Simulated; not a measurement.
**TaC (Fm-3m): from the cell to its phonons**

Aim: the phonons of TaC (Fm-3m) at a cell relaxed beforehand at this level. After the zone centre comes a 4×4×4 q mesh on a 16×16×16 k mesh.

Method: DFT PBEsol, scalar-relativistic, plane waves, PAW; PAW set soft_1.

The database entry behind the starting cell differs from later determinations by our own check (0.1 to 0.3 % short, probably kX units), so it need not match the best structure at ambient conditions.

**1. The structure**

Symmetry: Fm-3m, No. 225, cubic system. Conventional cell: a = 4.440 Å, b = 4.440 Å, c = 4.440 Å, α = 90.00°, β = 90.00°, γ = 90.00°. Nearest to Ta lie 6 C at 2.22 Å. C has 6 Ta at 2.22 Å nearest. Farther neighbours are not listed.

Structure file:

```cif
data_structure
_symmetry_space_group_name_H-M 'Fm-3m'
_symmetry_Int_Tables_number 225
_cell_length_a 4.4395
_cell_length_b 4.4395
_cell_length_c 4.4395
_cell_angle_alpha 90.000
_cell_angle_beta 90.000
_cell_angle_gamma 90.000
_cell_volume 87.50
loop_
_atom_site_label
_atom_site_type_symbol
_atom_site_symmetry_multiplicity
_atom_site_Wyckoff_symbol
_atom_site_fract_x
_atom_site_fract_y
_atom_site_fract_z
_atom_site_occupancy
Ta1 Ta 4 a 0.00000 0.00000 0.00000 1
C1 C 4 b 0.50000 0.00000 0.00000 1
```

**2. Linear response at the zone centre**

The cell comes from relaxations at this level that are not shown. The zone centre comes first: it holds the modes that light can see, as far as symmetry allows. No field response is asked, since the mesh shows no gap.

The input, input.yaml:

```yaml
crystal:
  lattice:
    - [0.0, 2.2197613522, 2.2197613522]
    - [2.2197613522, 0.0, 2.2197613522]
    - [2.2197613522, 2.2197613522, 0.0]
  atoms:
    - { symbol: Ta, position: [0.0, 0.0, 0.0] }
    - { symbol: C, position: [0.5, 0.5, 0.5] }
kpoints:
  mp_grid: { grid: [16, 16, 16] }
hamiltonian:
  xc: pbesol
  pseudopotentials: { kind: paw, paw: { folder: soft_1 }, xc_functional: pbe }
scf:
  occupations: { method: methfessel_paxton, width: 0.2 }
output:
  eigenvalues: true
phonons:
  method: dfpt
```

The run is started by

```bash
> dft run input.yaml --threads 4 --pin off --max-ram 10240MiB --backend cpu --events-out ev --progress --plain --runs-dir out
```

Numbers of over 12 decimals in the logs are rounded to 6 here.

Log:

```text
Engine: dft, x86_64-unknown-linux-gnu
Pseudopotentials: kind: paw
Pseudopotential: Ta, paw, valence charge 13, recommended cutoff 420 eV (normal), soft_1/Ta.paw
Pseudopotential: C, paw, valence charge 4, recommended cutoff 420 eV (normal), soft_1/C.paw
Functional definition: PBEsol
  exchange = pbesol_x
  correlation = pbesol_c
Crystal: 2 atoms, lattice volume = 21.875 Å³
Basis set: ecut = 420 eV, 411 PW (Γ), exchange–correlation on 48×48×48 points (8 copies of the dense FFT grid, shifted against one another)
Bands: 13, of which v1, the nominal top of the filled ones, is band 9 counted from 1 (8 counted from 0)
Symmetry: 48 space group operations
k-points: 349 of 4096 (irreducible under 8 space group operations, time reversal used)
Non-local potential: Ta, projectors of the file, l = 0: 3, l = 1: 2, l = 2: 2, l = 3: 1
Non-local potential: C, projectors of the file, l = 0: 2, l = 1: 2, l = 2: 1
PAW form: soft (Blöchl's): semilocal exchange-correlation on the pseudo side does not see the compensation charge
PAW frozen core: Ta, regenerated for the run's functional, and the local potential with it (the file was generated under x = pbe(κ = 0.804, μ = 0.219515), c = pbe(β = 0.066725))
PAW frozen core: C, regenerated for the run's functional, and the local potential with it (the file was generated under x = pbe(κ = 0.804, μ = 0.219515), c = pbe(β = 0.066725))
PAW one-centre angular grid: Ta, 590 points (default); XC on 64 Gauss nodes
PAW one-centre angular grid: C, 110 points (default); XC on 64 Gauss nodes
Initial density: superposition of atomic densities (chi_scale 0.1, normalization cell, long waves kept (reshape's long-wave potential 0.00 eV rms))
Initial wavefunctions: pseudopotential atomic-orbital guess
Functional: x = pbesol(κ = 0.804, μ = 0.123457), c = pbesol(β = 0.046)
SCF iter   1: F=—  HF=-10056.306504 eV  |F-HF|=—  |Δ(HF+E_count)|=         —  Δρ=1.03e-1  dr2=3.29e0  ethr=3.10e-3  ⟨swp⟩=5.0  Hψ=49225  notcnv=0
automatic band count: the SCF goes on with 17 bands, as 13 were too few: they end inside the smearing window of the response
preconditioner: auto → none  [metal: Δε(μ)=0.030 eV  Ē_g=15.331 eV  σ=0.200 eV  W_gap=0.13  n_scr=8 (ndim 8)  ℏωp=23.8 eV  f_vac=0.000  D(μ)=0.67/eV (n_scr^D=0)  sad-step TF]
SCF iter   2: F=—  HF=-10055.952413 eV  |F-HF|=—  |Δ(HF+E_count)|=   3.54e-1  S|Δr|=    0.00e0  Δρ=7.78e-2  dr2=1.88e0  ethr=3.10e-3  ⟨swp⟩=1.3  Hψ=8827  notcnv=0  defer=120
SCF iter   3: F=—  HF=-10055.494542 eV  |F-HF|=—  |Δ(HF+E_count)|=   4.58e-1  S|Δr|=    0.00e0  Δρ=2.02e-2  dr2=1.23e-1  ethr=3.10e-3  ⟨swp⟩=2.0  Hψ=8223  notcnv=0  defer=120
SCF iter   4: F=—  HF=-10055.462611 eV  |F-HF|=—  |Δ(HF+E_count)|=   3.19e-2  S|Δr|=    0.00e0  Δρ=7.66e-4  dr2=8.41e-5  ethr=7.22e-4  ⟨swp⟩=1.1  Hψ=8591  notcnv=0  defer=896
SCF iter   5: F=—  HF=-10055.462641 eV  |F-HF|=—  |Δ(HF+E_count)|=   2.98e-5  S|Δr|=    0.00e0  Δρ=9.58e-5  dr2=7.19e-7  ethr=4.94e-7  ⟨swp⟩=2.1  Hψ=6982  notcnv=0  defer=904
SCF iter   6: F=—  HF=-10055.462641 eV  |F-HF|=—  |Δ(HF+E_count)|=   1.94e-7  S|Δr|=    0.00e0  Δρ=1.36e-5  dr2=2.31e-8  ethr=4.23e-9  ⟨swp⟩=2.3  Hψ=7520  notcnv=0  defer=947
SCF iter   7: F=—  HF=-10055.462641 eV  |F-HF|=—  |Δ(HF+E_count)|=   1.48e-9  S|Δr|=    0.00e0  Δρ=2.50e-6  dr2=1.06e-9  ethr=1.36e-10  ⟨swp⟩=2.5  Hψ=7580  notcnv=0  defer=947
SCF iter   8: F=-10055.462641 eV  HF=-10055.462641 eV  |F-HF|=0.00e0  |Δ(HF+E_count)|=  1.00e-10  S|Δr|=    0.00e0  Δρ=2.42e-7  dr2=7.47e-12  ethr=1.00e-12  ⟨swp⟩=9.4  Hψ=31414  notcnv=0
SCF 1 converged in 8 iterations: F = -10055.462641 eV  dr2 = 7.47e-12
  greatest PAW one-centre occupation: 0.999 electrons in one spin orbital (limit 2), on the Ta atom at site 0 (counted from 0), in its partial waves of l = 0
DFPT response loops at Γ: preconditioner auto → Kerker (q_TF=auto, 2.616 Å⁻¹) (partly filled bands, converged f_vac=0.000); β = 1.00, the filter's whole step (`scf.mixing.beta` (0.50) is not read by the response loops under this deck's `scf.mixing.preconditioner`; to damp them name `kerker` or `kerker_dos`, under which they read `scf.mixing.beta`, and type it under 1.00, their step now; both keys bind the ground state too); Broyden in place of MSR1
SCF converged after 8 iterations
Stability not checked: this state was not tested for a lower state beside it, because cold or Methfessel-Paxton smearing, or corrected tetrahedra, fill the levels in a way that the test cannot read (fill_not_monotonic; see scf.lower_state_search)
Free energy (F): -10055.462641 eV
Harris-Foulkes:  -10055.462641 eV  (|F-HF|=0.00e0)
Internal energy: -10055.465644 eV  (E = F + TS)
E sigma→0 (E₀):  -10055.463392 eV
Entropy (-TS):   0.003003 eV (1.502 meV/atom)
Fermi energy:    19.955784 eV
--- Per-component energies (eV) ---
  E_band       = -64.250826
  E_kinetic    = 480.744483
  E_local      = -541.284630  (includes V_loc(G=0)·N_el)
  E_nonlocal   = 15.019073
  E_hartree    = 193.689150
  E_xc         = -367.064325
  E_vxc        = -293.309431  (∫ρ·V_xc dr)
  E_paw        = -8277.434484  (= ΣΔE_a)
  E_vpaw       = -112.798720  (= ΣTr[D̂ρ^β])
  E_aug_tail   = 0.000120  (compensation charges beyond the density's cutoff)
  E_ewald      = -1559.369844
  E_core_change = 0.234813  (= ΣΔE_core)
  E_smearing   = 0.003003  (= −TS)
  E_closure    = 0.000000  (closes the sum)
  Σ components = -10055.462641   (vs F -10055.462641, Δ=0.00e0)
--- Band table (eV; the first three rows and the last of 349) ---
  k-point 0: bands = [... 5 lower, 18.6174, 18.6174, 18.6174, 19.5125, 19.5125, 19.5125, 20.6527, 20.6527, ... 4 higher]
  k-point 1: bands = [... 5 lower, 18.0206, 18.3709, 18.3709, 19.1317, 19.1317, 19.8725, 21.5025, 21.5025, ... 4 higher]
  k-point 2: bands = [... 5 lower, 16.9868, 17.5007, 17.5007, 19.2968, 19.2968, 20.2902, 22.8648, 22.8648, ... 4 higher]
  k-point 348: bands = [... 5 lower, 14.6482, 14.9674, 14.9674, 21.6224, 21.6224, 24.1827, 25.0306, 26.5321, ... 4 higher]
--- Phonons (Γ-DFPT): 2 representative perturbations + reference, on 349 of 4096 k-points (Σ response iterations 6) ---
  k mesh reduced under 8 symmetry operations, with k and −k counted as one. Each operation leaves every solved perturbation unchanged. A smaller set is not used because it would not reduce the number of displacements times k-points to solve
  ASR residual: 1.768e-4 → 0.000e0 eV/Å²; symmetrization residual: 4.432e-7 eV/Å²
  ASR residual per site (eV/Å²): 5.59e-5 1.77e-4
  Γ frequencies (cm⁻¹): 0.00 0.00 0.00 564.93 564.93 564.93
  non-analytic LO–TO correction: not included (Born effective charges unavailable; polar crystals: no LO–TO splitting at Γ)
```

Wall time 9.8 s (4 threads of Intel Xeon Platinum 8375C at 2.90GHz (Ice Lake), shared host); peak memory 0.85 GiB.

Numbers from this step:

```yaml
volume_per_atom: 10.94 Å³
gap_on_the_k_mesh: 0 eV
sum_rule_residual_before_enforcement: 1.77e-4 eV/Å²
point_group: m-3m
highest_optical_mode_at_the_zone_centre_no_lo_to_term: 564.9 cm⁻¹
lowest_optical_zone_centre_mode: 564.9 cm⁻¹
```

Patterns of degenerate modes are one choice out of their space. Modes at Γ, with each element's share of the kinetic energy:

| mode | frequency (cm⁻¹) | symmetry | Ta % | C % |
| --- | --- | --- | --- | --- |
| 1 | 0.0 | acoustic | 94 | 6 |
| 2 | 0.0 | acoustic | 94 | 6 |
| 3 | 0.0 | acoustic | 94 | 6 |
| 4 | 564.9 | T1u | 6 | 94 |
| 5 | 564.9 | T1u | 6 | 94 |
| 6 | 564.9 | T1u | 6 | 94 |

Displacements in mode 6 (564.9 cm⁻¹), the largest set to 1:
```
Ta1  0.00 -0.01 -0.07
C2  -0.03  0.15  1.00
```

Before it was imposed, the acoustic sum rule was missed by 1.8e-4 eV/Å². Small misses are needed for a sound result but don't prove that mesh and cutoff are converged. The lowest optical mode is real, 565 cm⁻¹.

**3. Response at finite wavevector**

Stability and thermal properties need the whole zone. Linear response on a 4×4×4 q mesh gives force constants as far as a supercell of that size would.

Changes to input.yaml since step 2:

```diff
@@ -19 +19,8 @@
   method: dfpt
+  qmesh: [4, 4, 4]
+  temperatures: { t_max: 1000, t_step: 50 }
+  qpath:
+    path:
+      - [[0.0, 0.0, 0.0], [0.5, 0.0, 0.5], [0.625, 0.25, 0.625]]
+      - [[0.375, 0.375, 0.75], [0.0, 0.0, 0.0], [0.5, 0.5, 0.5], [0.5, 0.25, 0.75], [0.5, 0.0, 0.5]]
+    npoints: 10
```

Log:

```text
[...]
Crystal: 2 atoms, lattice volume = 21.875 Å³
Basis set: ecut = 420 eV, 411 PW (Γ), exchange–correlation on 48×48×48 points (8 copies of the dense FFT grid, shifted against one another)
Bands: 13, of which v1, the nominal top of the filled ones, is band 9 counted from 1 (8 counted from 0)
Symmetry: 48 space group operations
k-points: 145 of 4096
[...]
SCF iter   1: F=—  HF=-10056.306536 eV  |F-HF|=—  |Δ(HF+E_count)|=         —  Δρ=1.03e-1  dr2=3.29e0  ethr=3.10e-3  ⟨swp⟩=5.0  Hψ=20412  notcnv=0
[...]
SCF iter   8: F=-10055.462641 eV  HF=-10055.462641 eV  |F-HF|=1.82e-12  |Δ(HF+E_count)|=  1.04e-10  S|Δr|=    0.00e0  Δρ=2.45e-7  dr2=7.71e-12  ethr=1.00e-12  ⟨swp⟩=9.4  Hψ=13094  notcnv=0
SCF 1 converged in 8 iterations: F = -10055.462641 eV  dr2 = 7.71e-12
[...]
phonons: the bands overlap, so this run is a metal and interpolates without the dipole-dipole term. If the crystal is really an insulator or semiconductor, its LO-TO splitting is missing
NSCF: frozen V_eff on 145 k-points
[...]
DFPT response loops at q = (0, 0, 0) (fractional): preconditioner auto → Kerker (q_TF=auto, 2.616 Å⁻¹) (partly filled bands, converged f_vac=0.000); β = 1.00, the filter's whole step (`scf.mixing.beta` (0.50) is not read by the response loops under this deck's `scf.mixing.preconditioner`; to damp them name `kerker` or `kerker_dos`, under which they read `scf.mixing.beta`, and type it under 1.00, their step now; both keys bind the ground state too); Broyden in place of MSR1
[...]
SCF converged after 8 iterations
[...]
Free energy (F): -10055.462641 eV
[...]
Internal energy: -10055.465644 eV  (E = F + TS)
E sigma→0 (E₀):  -10055.463392 eV
Entropy (-TS):   0.003003 eV (1.502 meV/atom)
Fermi energy:    19.955784 eV
[...]
--- Band table (eV; the first three rows and the last of 145) ---
  k-point 0: bands = [... 5 lower, 18.6174, 18.6174, 18.6174, 19.5125, 19.5125, 19.5125, 20.6527, 20.6527, ... 4 higher]
  k-point 1: bands = [... 5 lower, 18.0206, 18.3709, 18.3709, 19.1317, 19.1317, 19.8725, 21.5025, 21.5025, ... 4 higher]
  k-point 2: bands = [... 5 lower, 16.9868, 17.5007, 17.5007, 19.2968, 19.2968, 20.2902, 22.8648, 22.8648, ... 4 higher]
  k-point 144: bands = [... 5 lower, 14.6482, 14.9674, 14.9674, 21.6224, 21.6224, 24.1827, 25.0306, 26.5321, ... 4 higher]
--- Phonons (Γ-DFPT): 2 representative perturbations + reference (Σ response iterations 6) ---
  ASR residual: 1.789e-4 → 0.000e0 eV/Å²; symmetrization residual: 4.110e-7 eV/Å²
  ASR residual per site (eV/Å²): 5.77e-5 1.79e-4
  Γ frequencies (cm⁻¹): 0.00 0.00 0.00 564.93 564.93 564.93
--- Phonons (arbitrary-q DFPT): 8 irreducible q on the 4×4×4 mesh ---
  q = [0.0000, 0.0000, 0.0000] (star 1, of the zone-centre solve; hermiticity 6.22e-8, symmetrization 3.12e-14): -0.00 -0.00 0.00 564.93 564.93 564.93
  q = [0.0000, 0.0000, 0.2500] (star 8, 2 solved perturbations on 2176 of 4096 k-point pairs; hermiticity 1.81e-7, symmetrization 4.10e-14): 108.52 108.52 167.89 601.32 601.32 649.59
[...]
q = [0.0000, 0.2500, 0.2500] (star 6, 4 solved perturbations in 3616 linear systems a pass and spin channel, the states on 1160 of 4096 k-point pairs; hermiticity 8.52e-8, symmetrization 2.06e-14): 117.81 117.81 154.72 578.07 578.07 667.45
[...]
sum rule: each row above includes the acoustic sum rule's correction from the zone centre's row sums; it moved no ω² by more than (2.01 cm⁻¹)²
  mesh force constants: q→R imaginary residual 3.53e-18; ASR residual 1.789e-4 → 0.000e0 eV/Å²; symmetrization residual 1.421e-14 eV/Å²
  interpolated dispersion: 62 rows × 6 modes
  density of states and harmonic sums: on the 24×24×24 q-mesh, interpolated from the force constants of a 4×4×4 supercell (no non-analytic term)
  largest difference from the sums on the solved wave vectors: F 1.00e-2 eV, S 1.41e-5 and C_V 4.02e-6 eV/K
  zero-point energy: 0.142594 eV/cell   skipped modes (ω ≤ 0): 3   left out of the sums: 3.62e-5 of the cell's modes: C_V's classical limit lies that fraction below 3 k_B per atom; for a crystal, a wire or a layer, F and S can be off by more, and a phonons.interpolated_qmesh denser along its periods is the remedy for the sampling
```

The job ended after 4.1 min (4 threads; peak memory 3.5 GiB; 15 min of CPU time).

This step gave:

```
sum-rule residual before enforcement                       : 1.79e-4 eV/Å²
lowest frequency on the path                               : 0 cm⁻¹
highest frequency on the path or at a solved wavevector    : 696.6 cm⁻¹
mean frequency                                             : 383.4 cm⁻¹
Debye temperature (second moment)                          : 843 K
logarithmic mean frequency                                 : 294.7 cm⁻¹
lowest mode on the q mesh (acoustic modes at Γ apart)      : 98.83 cm⁻¹
zero-point energy per atom                                 : 71.3 meV
heat capacity at 300 K                                     : 18.19 J/(mol atoms K)
vibrational entropy at 300 K                               : 20.39 J/(mol atoms K)
edges of the widest gap between branches, on path and mesh : 177.6, 564.9 cm⁻¹
```

Frequencies (cm⁻¹) solved at each irreducible wavevector; negative means imaginary. Frequencies by wavevector, by row:

| q in reciprocal lattice units | star | mode 1 | mode 2 | mode 3 | mode 4 | mode 5 | mode 6 |
| --- | --- | --- | --- | --- | --- | --- | --- |
| 0 0 0 | 1 | 0 | 0 | 0 | 564.9 | 564.9 | 564.9 |
| 0 0 0.25 | 8 | 108.5 | 108.5 | 167.9 | 601.3 | 601.3 | 649.6 |
| 0 0 -0.5 | 4 | 98.8 | 98.8 | 153.1 | 637 | 637 | 696.6 |
| 0 0.25 0.25 | 6 | 117.8 | 117.8 | 154.7 | 578.1 | 578.1 | 667.5 |
| 0 0.25 -0.5 | 24 | 138.9 | 146.4 | 174 | 621.6 | 624.5 | 644.9 |
| 0 0.25 -0.25 | 12 | 106 | 148.5 | 151.2 | 582.1 | 632.2 | 675.7 |
| 0 -0.5 -0.5 | 3 | 153.8 | 153.8 | 177.6 | 600.9 | 600.9 | 636.1 |
| 0.25 -0.5 -0.25 | 6 | 141.1 | 167.4 | 167.4 | 605.8 | 605.8 | 641.4 |

Interpolated from a 4×4×4 q mesh. The phonon branches at the labelled points (cm⁻¹):

| point | branch 1 | branch 2 | branch 3 | branch 4 | branch 5 | branch 6 |
| --- | --- | --- | --- | --- | --- | --- |
| Γ | 0 | 0 | 0 | 565 | 565 | 565 |
| halfway | 118 | 118 | 155 | 578 | 578 | 668 |
| X | 154 | 154 | 178 | 601 | 601 | 636 |
| halfway | 152 | 163 | 175 | 609 | 611 | 626 |
| U | 142 | 169 | 169 | 606 | 625 | 636 |
| jump to K | 142 | 169 | 169 | 606 | 625 | 636 |
| halfway | 107 | 130 | 158 | 579 | 618 | 668 |
| Γ | 0 | 0 | 0 | 565 | 565 | 565 |
| halfway | 108 | 108 | 168 | 601 | 601 | 650 |
| L | 99 | 99 | 153 | 637 | 637 | 697 |
| halfway | 123 | 139 | 168 | 620 | 626 | 664 |
| W | 141 | 167 | 167 | 606 | 606 | 641 |
| halfway | 152 | 165 | 173 | 607 | 620 | 622 |
| X | 154 | 154 | 178 | 601 | 601 | 636 |

The phonon branches as a text plot (rows in cm⁻¹):

```
    682 |       *            ****             ********
    653 |    *** ****      **    *          **        ******
    624 |   *        ************ **       * ************   *****
    595 |  *    ********  ****** ****    ****            ********
    566 |*******                ***********
    537 |
    508 |
    479 |
    450 |
    421 |
    392 |
    363 |
    334 |
    305 |
    276 |
    247 |
    218 |
    189 |           ****                                      ***
    160 |    *********************         **********************
    131 |   *  **        ***   ** **      *         ********
    102 |  * **             *********    * **********
     73 |   *                       *     *
     44 | **                         *  **
     15 |*                            **
         Γ           X  U|K            Γ         L        W     X
```

(Part 1 of 2 ends here.)

[Logs are printed without paths, hosts, clocks, repeated set-up lines and the standing remarks that a program may print on its own settings, such as how far it seeks lower states.]

[Hosts, paths, dates, database ids (printed as entryN), source tags and the programs' standing remarks are cut or masked in the printed files.]
